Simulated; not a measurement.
# Angle-resolved view of bilayer T-MnO2, part 3 of 4

How far below the vacuum do the levels of bilayer T-MnO2 lie, and where along the normal do they sit?

DFT, r2SCAN+U, plane-wave PAW, default files, scalar-relativistic.

So far. Step 2 (The crystal that the slab is cut from): This run is spin-polarised, with a net moment of 3.00 μB a cell.

### 4. Bands by layer (continued)

A(k,E), total, spin up over k along the path and E. Zero: valence-band maximum.

Ten even steps from '_' (0.0 eV⁻¹) to '@' (7.5 eV⁻¹), each cell a mean:
```
____________________________________________________________
____________________________________________________________
____________________::==**==::..____________________________
__________..::--==++**==::==**++----====--------====--..____
##########**++====::__________::--::....::--========++######
____________..____________________::::::::__________________
____________________________________________________________
____________________________________________________________
____________________________________________________________
__________....::::::::......::::::....______________________
____::------==##%%%%%%%%@@%%%%%%%%##++--::..________________
**++::..::****==----++**++****==--==**%%==--------++++******
::--==++**--__..----::::::::::--==--::::####++**++----::::::
--====--..--==--..________________..::--==++##++--..__..::--
....--==--..________________________________::++##@@%%**::..
@@%%++::____________::++**++::____________..========++==##@@
--==----========++##**--::--**####--....----..::::==++**++--
--==**##++==--==--______________..++##**++**##****======----
....__..--++++::__________________..==%%@@##++==--..____....
________..==++++==--..______..::==**++::________..----..____
**++++==--..::==**%%@@@@@@@@@@%%**--..________________--==**
::------------::::::::--------::::------..__________..----::
```
Columns: k along the path (Å⁻¹) from 0 to 3.46; rows upwards: E (eV) from -6.51 to 5.16.

A(k,E), total, spin dn over k along the path and E. Zero: valence-band maximum.

Values in eV⁻¹, 12 rows by 16 columns, each cell a mean:
```
3.9 3.8 3.9 4.1 4.4 2.7 2.0 2.2 3.6 3.8 2.8 2.3 2.1 2.3 3.5 3.9
5.1 5.3 5.5 5.3 3.5 1.0 0.5 0.6 2.1 3.3 4.1 3.9 4.0 4.2 5.0 5.1
0.6 0.4 0.3 0.3 1.0 3.2 3.7 3.6 2.2 1.7 1.6 1.8 1.9 1.6 0.7 0.6
0.1 0.1 0.1 0.1 0.1 0.1 0.1 0.1 0.1 0.1 0.1 0.1 0.1 0.1 0.1 0.1
0.0 0.1 0.1 0.1 0.1 0.1 0.1 0.1 0.1 0.1 0.1 0.1 0.1 0.1 0.1 0.0
0.1 0.1 0.4 1.7 1.5 1.1 1.2 1.1 1.2 1.7 0.9 0.2 0.1 0.1 0.1 0.1
0.4 1.8 1.7 0.4 1.8 4.3 4.6 4.6 3.1 1.4 1.3 1.9 1.9 1.8 1.5 0.3
5.3 3.0 2.5 2.8 2.5 0.6 0.2 0.2 1.6 2.0 2.7 3.5 3.8 3.1 3.0 5.3
0.4 1.7 2.8 2.2 0.7 0.2 0.2 0.2 0.4 1.4 1.5 1.7 1.9 2.9 3.1 0.4
4.2 3.4 3.2 3.7 4.3 5.1 5.2 5.2 4.6 4.1 3.7 2.7 2.3 2.0 2.2 4.1
1.5 2.0 1.4 1.1 1.1 0.7 0.5 0.5 1.0 1.4 1.8 1.9 1.6 1.8 2.1 1.6
0.1 0.1 0.1 0.1 0.1 0.1 0.1 0.1 0.1 0.1 0.1 0.2 0.4 0.3 0.1 0.1
```
Columns: k along the path (Å⁻¹) from 0 to 3.46; rows upwards: E (eV) from -6.51 to 5.16.

A(k,E), top over k along the path and E. Zero: valence-band maximum.

Ten even steps from '0' (0.05 eV⁻¹) to '9' (4.14 eV⁻¹), each cell a mean:
```
666665555310001333333333335666
111112343333333334432100001111
766788621113432113567777766667
444433589984247987665555676444
666655433346664342223455544566
000000000000000001221000000000
000000000000000000000000000000
000000000000000000000000000000
000000000000000000000000000000
000000111110001111000000000000
001223567666666677531000000000
431235432479888533464432344445
135442014532223444225655544421
864312442100000121345675433368
236775221000000012112246897642
764211100014542000110134467457
344555556763235775445544433653
555655566556665557876666654445
544466643222222233587533211345
000013443210001234322221244200
443321135677777642000001100234
122222211122222112221000000221
```
Columns: k along the path (Å⁻¹) from 0 to 3.46; rows upwards: E (eV) from -6.51 to 5.16.

A(k,E), middle over k along the path and E. Zero: valence-band maximum.

Values in eV⁻¹, 12 rows by 16 columns, each cell a mean:
```
0.48 0.47 0.50 0.57 0.66 0.46 0.36 0.39 0.57 0.54 0.37 0.27 0.24 0.26 0.43 0.48
0.44 0.49 0.56 0.62 0.69 0.78 0.93 0.89 0.67 0.71 0.73 0.66 0.64 0.58 0.44 0.44
0.73 0.74 0.73 0.73 0.59 0.46 0.28 0.33 0.58 0.54 0.53 0.56 0.58 0.64 0.76 0.73
0.04 0.04 0.04 0.05 0.05 0.04 0.04 0.04 0.04 0.07 0.07 0.04 0.03 0.03 0.04 0.04
0.03 0.03 0.05 0.07 0.08 0.08 0.08 0.08 0.08 0.07 0.05 0.03 0.03 0.03 0.03 0.03
0.09 0.39 0.73 1.46 1.84 1.80 1.99 1.84 1.79 1.68 0.88 0.23 0.08 0.09 0.10 0.08
0.94 1.31 1.57 1.10 1.51 2.91 2.99 3.10 2.32 1.47 1.69 1.77 1.67 1.69 1.48 0.95
2.63 1.73 1.32 1.50 1.32 0.29 0.13 0.14 0.73 1.14 1.50 2.11 2.43 1.73 1.55 2.61
1.07 1.28 1.36 0.86 0.44 0.44 0.40 0.43 0.36 0.52 0.53 0.72 0.81 1.74 2.26 1.14
2.25 2.11 1.90 1.86 1.71 1.55 1.49 1.52 1.66 1.93 2.04 1.95 1.93 1.59 1.41 2.16
0.69 0.86 1.04 1.18 0.87 0.44 0.27 0.31 0.69 1.15 1.40 1.17 1.01 1.12 1.09 0.73
0.83 0.81 0.53 0.42 0.62 0.84 0.92 0.91 0.70 0.44 0.31 0.12 0.17 0.13 0.48 0.82
```
Columns: k along the path (Å⁻¹) from 0 to 3.46; rows upwards: E (eV) from -6.51 to 5.16.

Peaks of A(k,E) at the labelled points: for each region the eleven nearest the zero at most, each over 6 % of that point's highest, and the highest may be left out; weight and spread sum the levels within three half widths or 0.3 eV, so near peaks share levels. Peaks of the spectral function, the first 40 of 96 rows:

| point | weight on | E (eV) | A (1/eV) | weight near the peak | rms spread of levels (eV) |
| --- | --- | --- | --- | --- | --- |
| K | total | -4.48 | 15.95 | 7 | 0.13 |
| K | total | -4.22 | 7.903 | 6 | 0.154 |
| K | total | -3.3 | 18.9 | 6 | 0.055 |
| K | total | -2.1 | 20.37 | 8 | 0.083 |
| K | total | -1.12 | 11.06 | 4 | 0.057 |
| K | total | -1.06 | 11.03 | 4 | 0.057 |
| K | total | 2.74 | 9.783 | 4 | 0.082 |
| K | total | 2.9 | 9.927 | 4 | 0.082 |
| K | total | 3.32 | 8.043 | 2 | 0.024 |
| K | total | 3.96 | 15.9 | 4 | 0.009 |
| K | total | 4.92 | 13.42 | 4 | 0.036 |
| K | top | -5.96 | 5.216 | 1.559 | 0.036 |
| K | top | -4.48 | 5.304 | 2.215 | 0.125 |
| K | top | -3.3 | 7.893 | 2.492 | 0.054 |
| K | top | -2.1 | 6.446 | 2.533 | 0.082 |
| K | top | -1.12 | 4.313 | 1.567 | 0.057 |
| K | top | -1.06 | 4.309 | 1.567 | 0.057 |
| K | top | 2.74 | 4.016 | 1.625 | 0.082 |
| K | top | 2.9 | 4.016 | 1.625 | 0.082 |
| K | top | 3.32 | 3.584 | 0.895 | 0.024 |
| K | top | 3.96 | 7.395 | 1.863 | 0.009 |
| K | top | 4.92 | 5.843 | 1.743 | 0.036 |
| K | middle | -4.48 | 5.286 | 2.544 | 0.138 |
| K | middle | -4.22 | 2.998 | 2.057 | 0.154 |
| K | middle | -3.3 | 3.074 | 1.004 | 0.056 |
| K | middle | -2.1 | 7.417 | 2.913 | 0.083 |
| K | middle | -1.12 | 2.406 | 0.857 | 0.057 |
| K | middle | -1.06 | 2.384 | 0.857 | 0.057 |
| K | middle | 2.74 | 1.724 | 0.739 | 0.082 |
| K | middle | 2.9 | 1.867 | 0.739 | 0.082 |
| K | middle | 3.32 | 0.849 | 0.203 | 0.024 |
| K | middle | 3.96 | 1.083 | 0.267 | 0.009 |
| K | middle | 4.92 | 1.696 | 0.504 | 0.036 |
| Γ | total | -4.34 | 16.84 | 5 | 0.072 |
| Γ | total | -4.02 | 5.251 | 1 | 0 |
| Γ | total | -3.3 | 16.12 | 4 | 0.002 |
| Γ | total | -1.4 | 8.254 | 2 | 0.017 |
| Γ | total | -0.78 | 25.3 | 11 | 0.086 |
| Γ | total | -0.66 | 25.88 | 11 | 0.086 |
| Γ | total | -0.22 | 5.291 | 1 | 0 |

The DOS has structure finer than the step of the table below, so its rows give means over 1 eV, whole bins alone (the curve runs from -21.6 to 7.81 eV). Peaks (eV: height): total -18.0: 11.4, -4.2: 9.49, -3.7: 8.21, 3.3: 8.37; O 2p -4.2: 5.26, -2.2: 5.08, -1.3: 4.95, -0.6: 5.27; Mn 3d -4.2: 3.85, 3.3: 5.98, 3.7: 6.00, 4.9: 4.02; O 2s -18.0: 10.3; Mn 4p* -4.2: 0.0784, -2.2: 0.0894, -1.3: 0.0907, 4.9: 0.0688.

* holds the states left over by the projection beside any projected weight of its own. Table of DOS by E, zero at the valence-band maximum; means over each step; values in states/eV/cell:

| E (eV) | total | O 2p | Mn 3d | O 2s | Mn 4p* | Mn 4s |
| --- | --- | --- | --- | --- | --- | --- |
| -21 | 0 | 0 | 0 | 0 | 0 | 0 |
| -20 | 0.359 | 0.00957 | 0.00371 | 0.235 | 7.6e-4 | 0.109 |
| -19 | 1.80 | 0.0496 | 0.0358 | 1.39 | 0.0125 | 0.306 |
| -18 | 5.81 | 0.0611 | 0.423 | 5.21 | 0.0302 | 0.0702 |
| -17 | 0.0297 | 3.1e-5 | 7.1e-4 | 0.0287 | 1.4e-4 | 1.1e-5 |
| -16 | 0 | 0 | 0 | 0 | 0 | 0 |
| -15 | 0 | 0 | 0 | 0 | 0 | 0 |
| -14 | 0 | 0 | 0 | 0 | 0 | 0 |
| -13 | 0 | 0 | 0 | 0 | 0 | 0 |
| -12 | 0 | 0 | 0 | 0 | 0 | 0 |
| -11 | 0 | 0 | 0 | 0 | 0 | 0 |
| -10 | 0 | 0 | 0 | 0 | 0 | 0 |
| -9 | 0 | 0 | 0 | 0 | 0 | 0 |
| -8 | 0 | 0 | 0 | 0 | 0 | 0 |
| -7 | 0.626 | 0.255 | 0.346 | 0.00799 | 0.00309 | 0.0134 |
| -6 | 2.27 | 0.899 | 1.31 | 0.0298 | 0.0137 | 0.0134 |
| -5 | 4.28 | 2.45 | 1.68 | 0.0488 | 0.0320 | 0.0664 |
| -4 | 7.16 | 4.04 | 2.85 | 0.124 | 0.0622 | 0.0882 |
| -3 | 3.56 | 2.15 | 1.28 | 0.0580 | 0.0361 | 0.0340 |
| -2 | 5.00 | 3.59 | 1.20 | 0.0927 | 0.0627 | 0.0611 |
| -1 | 5.58 | 4.56 | 0.873 | 0.0604 | 0.0771 | 0.0145 |
| 0 | 1.52 | 1.31 | 0.187 | 0.00814 | 0.0171 | 0.00179 |
| 1 | 0 | 0 | 0 | 0 | 0 | 0 |
| 2 | 0.231 | 0.0967 | 0.116 | 0.0138 | 0.00346 | 3.8e-4 |
| 3 | 5.44 | 1.86 | 3.39 | 0.124 | 0.0528 | 0.0129 |
| 4 | 4.32 | 0.656 | 3.62 | 0.00917 | 0.0221 | 0.0113 |
| 5 | 3.86 | 1.22 | 2.47 | 0.122 | 0.0410 | 0.00344 |
| 6 | 0.153 | 0.0601 | 0.0914 | 2.0e-4 | 8.3e-4 | 1.7e-5 |
| 7 | 0 | 0 | 0 | 0 | 0 | 0 |

Simulated valence spectra by photon energy, shown to 13 eV, since a deeper line would dwarf them at some energies; the 100 % can be that line's tail at the edge; this run's widths, added to any smearing of the DOS itself: Gaussian 0.6 eV, Lorentzian 0.05 eV. Intensity against binding energy, zero at the valence-band maximum; values in % of the maximum within 13 eV:

| binding energy (eV) | 21.2 eV | 60 eV | 1486.7 eV | 5414.7 eV | 9251.7 eV |
| --- | --- | --- | --- | --- | --- |
| -1 | 0.560 | 0.477 | 0.323 | 0.332 | 0.321 |
| 0 | 25.5 | 20.3 | 10.3 | 8.13 | 6.87 |
| 1 | 98.4 | 82.3 | 47.2 | 43.4 | 39.6 |
| 2 | 81.7 | 72.4 | 57.7 | 67.6 | 70.5 |
| 3 | 47.8 | 46.8 | 44.0 | 42.8 | 41.6 |
| 4 | 96.8 | 97.6 | 99.4 | 99.6 | 99.2 |
| 5 | 58.8 | 58.2 | 57.7 | 55.4 | 56.1 |
| 6 | 25.8 | 31.0 | 39.5 | 29.5 | 25.1 |
| 7 | 7.05 | 8.25 | 10.7 | 10.2 | 10.5 |
| 8 | 0.261 | 0.280 | 0.367 | 0.454 | 0.471 |
| 9 | 0.137 | 0.146 | 0.227 | 0.354 | 0.380 |
| 10 | 0.0906 | 0.0991 | 0.196 | 0.363 | 0.399 |
| 11 | 0.0654 | 0.0757 | 0.201 | 0.422 | 0.469 |
| 12 | - | 0.0638 | 0.233 | 0.534 | 0.599 |

Maxima picked by a test of local sharpness, so broad peaks and shoulders can be missing; peaks within 0.45 eV of a curve's cut are left out. Valence peaks, by row:

| photon energy (eV) | binding energy (eV) | height (% of the maximum within 13 eV) | main shell | its share (%) |
| --- | --- | --- | --- | --- |
| 21.2 | 4.165 | 99.86 | O 2p | 88.38 |
| 21.2 | 2.265 | 89.6 | O 2p | 93.43 |
| 21.2 | 0.8151 | 100 | O 2p | 96.64 |
| 60 | 18.02 | 62.11 | O 2s | 88.9 |
| 60 | 4.165 | 100 | O 2p | 66.99 |
| 60 | 2.265 | 80.19 | O 2p | 78.79 |
| 60 | 0.8651 | 83.05 | O 2p | 88.09 |
| 1487 | 18.02 | 768.5 | O 2s | 98.11 |
| 1487 | 4.065 | 100 | Mn 3d | 63.94 |
| 1487 | 2.265 | 64.15 | Mn 3d | 50.2 |
| 1487 | 1.265 | 48.99 | Mn 3d | 42.54 |
| 5415 | 18.02 | 1982 | O 2s | 98.92 |
| 5415 | 4.065 | 100 | O 2s | 38.52 |
| 5415 | 2.215 | 73.06 | O 2s | 44.47 |
| 9252 | 18.02 | 2221 | O 2s | 98.77 |
| 9252 | 4.065 | 100 | O 2s | 43.11 |
| 9252 | 2.215 | 75.77 | O 2s | 48.01 |

From the valence-band maximum. The planar mean, electrostatic potential by z:

z (Å), planar mean, electrostatic potential (eV) and a bar from the least value:
```
        0        8.6 ##############################
        1        8.6 ##############################
        2        8.6 ##############################
        3        8.6 ##############################
        4        8.6 ##############################
        5        8.6 ##############################
        6        8.5 ##############################
        7        3.6 ########################
        8      -11.8 ###
        9      -11.6 ####
       10        4.2 ########################
       11        8.0 #############################
       12       -5.4 ############
       13      -14.5 
       14       -5.9 ###########
       15        8.0 #############################
       16        8.6 ##############################
       17        8.6 ##############################
       18        8.6 ##############################
       19        8.6 ##############################
       20        8.6 ##############################
       21        8.6 ##############################
```

The intensity has structure finer than the step of the table below, so its rows give means over 1 eV, whole bins alone (the curve runs from -21.6 to 1.41 eV). Peaks (eV: height): O K -4.2: 94.4, -2.2: 91.3, -0.7: 99.8; O K, E along x -4.2: 115, -2.2: 94.2; O K, E along y -4.2: 115, -2.2: 94.2; O K, E along z -3.8: 54.8, -2.3: 88.9, -0.6: 161; Mn L-alpha -18.0: 17.8, -4.2: 99.9.

Shapes are the site's partial DOS without matrix elements, which overweights lines from ligand s bands. The intensity by emission energy less the core level's binding energy, zero at the valence-band maximum; means over each step; values in % of the unpolarised maximum:

| emission energy less the core level's binding energy (eV) | O K | O K, E along x | O K, E along y | O K, E along z | Mn L-alpha |
| --- | --- | --- | --- | --- | --- |
| -21 | 0.0478 | 0.0375 | 0.0375 | 0.0685 | 0.182 |
| -20 | 0.275 | 0.0732 | 0.0732 | 0.678 | 0.486 |
| -19 | 1.10 | 0.403 | 0.403 | 2.48 | 2.62 |
| -18 | 1.28 | 0.460 | 0.460 | 2.91 | 12.3 |
| -17 | 0.103 | 0.0717 | 0.0717 | 0.166 | 1.35 |
| -16 | 0.0753 | 0.0697 | 0.0697 | 0.0866 | 0.356 |
| -15 | 0.0810 | 0.0801 | 0.0801 | 0.0826 | 0.256 |
| -14 | 0.0940 | 0.0957 | 0.0957 | 0.0907 | 0.249 |
| -13 | 0.114 | 0.118 | 0.118 | 0.106 | 0.279 |
| -12 | 0.142 | 0.149 | 0.149 | 0.129 | 0.341 |
| -11 | 0.185 | 0.196 | 0.196 | 0.164 | 0.447 |
| -10 | 0.255 | 0.272 | 0.272 | 0.220 | 0.635 |
| -9 | 0.383 | 0.414 | 0.414 | 0.320 | 1.02 |
| -8 | 0.715 | 0.787 | 0.787 | 0.571 | 2.19 |
| -7 | 6.66 | 7.64 | 7.64 | 4.72 | 16.0 |
| -6 | 21.2 | 22.7 | 22.7 | 18.2 | 46.6 |
| -5 | 52.9 | 63.5 | 63.5 | 31.7 | 62.8 |
| -4 | 82.2 | 97.8 | 97.8 | 51.0 | 91.6 |
| -3 | 51.2 | 56.3 | 56.3 | 41.0 | 52.3 |
| -2 | 77.3 | 79.3 | 79.3 | 73.2 | 43.4 |
| -1 | 92.3 | 66.1 | 66.1 | 145 | 30.4 |
| 0 | 31.3 | 16.6 | 16.6 | 60.6 | 9.49 |

Shapes are the site's partial DOS without matrix elements, which overweights lines from ligand s bands. Emission peaks, by row:

| line | energy (eV) | height (%) |
| --- | --- | --- |
| O K | -6.165 | 21.89 |
| O K | -4.215 | 94.43 |
| O K | -3.715 | 78.78 |
| O K | -2.215 | 91.86 |
| O K | -1.215 | 93.17 |
| O K | -0.6651 | 100 |
| O K, E along x | -6.165 | 22.35 |
| O K, E along x | -4.215 | 114.8 |
| O K, E along x | -3.665 | 92.46 |
| O K, E along x | -2.165 | 94.39 |
| O K, E along x | -0.7151 | 70.9 |
| O K, E along y | -6.165 | 22.35 |
| O K, E along y | -4.215 | 114.8 |
| O K, E along y | -3.665 | 92.46 |
| O K, E along y | -2.165 | 94.39 |
| O K, E along y | -0.7151 | 70.9 |
| O K, E along z | -6.115 | 20.96 |
| O K, E along z | -3.815 | 55.14 |
| O K, E along z | -2.265 | 89.11 |
| O K, E along z | -1.215 | 147.5 |
| O K, E along z | -0.5651 | 161 |
| Mn L-alpha | -18.02 | 18.02 |
| Mn L-alpha | -6.115 | 49.34 |
| Mn L-alpha | -4.165 | 100 |
| Mn L-alpha | -3.715 | 90.92 |
| Mn L-alpha | -2.415 | 51.8 |
| Mn L-alpha | -1.365 | 34.1 |

The spectra weight each projected shell by its atomic cross section (Dirac–Hartree–Slater) and angular factor, for linear light with the analyser at 0° from the polarisation. Broadening, on top of any smearing of the DOS itself: a Gaussian of 0.6 eV and a Lorentzian of 0.05 eV plus 0 times the binding energy (full widths), Fermi edge at 300 K. Each atom is damped by exp[−depth/(λ cos θ)], θ = 75° from the normal, λ from the universal curve. Curves are cut 10 eV under the photon energy, above any shell that the free atom's threshold puts out of reach, or at the lower edge of the window: 11.2 eV at 21.2 eV, 21.6 eV at 60 eV, 21.6 eV at 1486.7 eV, 21.6 eV at 5414.7 eV and 21.6 eV at 9251.7 eV. A star in tables and legends marks shells that hold the states left over by the projection (0.6 % of the filled ones), a stand-in for orbitals that the files don't project on. Dipole terms alone, which is rough above 3 keV; no background, satellites or final-state effects.

How the area divides among the shells (%):

| shell | 21.2 eV | 60 eV | 1486.7 eV | 5414.7 eV | 9251.7 eV |
| --- | --- | --- | --- | --- | --- |
| O 2s | 0.0 | 13.3 | 72.5 | 87.4 | 87.6 |
| O 2p | 91.1 | 63.2 | 6.5 | 1.7 | 0.9 |
| Mn 4s | 0.0 | 0.1 | 2.4 | 6.9 | 9.6 |
| Mn 3d | 8.8 | 23.4 | 18.4 | 3.8 | 1.8 |

Cross sections used, in Mb an electron:

| shell | 21.2 eV | 60 eV | 1486.7 eV | 5414.7 eV | 9251.7 eV |
| --- | --- | --- | --- | --- | --- |
| O 2s | - | 0.41 | 9.4e-4 | 2.4e-5 | 4.8e-6 |
| O 2p | 2.7 | 0.89 | 6.3e-5 | 4.6e-7 | 5.3e-8 |
| Mn 4s | 0.060 | 0.045 | 3.0e-4 | 1.8e-5 | 4.9e-6 |
| Mn 3d | 1.2 | 1.3 | 2.8e-4 | 1.6e-6 | 1.6e-7 |

Cost of the run (SCF, states at listed k-points, fields at the nuclei and DOS, r2SCAN+U, spin-polarised, MnO2, 6 atoms, k-mesh 12×12×1, cutoff 500 eV): 25 s of wall time on 4 threads of Arm Neoverse V2, shared host.

(Part 3 of 4 ends here.)

[Logs are printed without paths, hosts, clocks, repeated set-up lines and the standing remarks that a program may print on its own settings, such as how far it seeks lower states.]

[Hosts, paths, dates, database ids (printed as entryN), source tags and the programs' standing remarks are cut or masked in the printed files.]

[Maps of the electrostatic potential energy from the program leave out the sawtooth potential of an applied field or a dipole correction, so their vacuum need not be flat; work functions include it.]
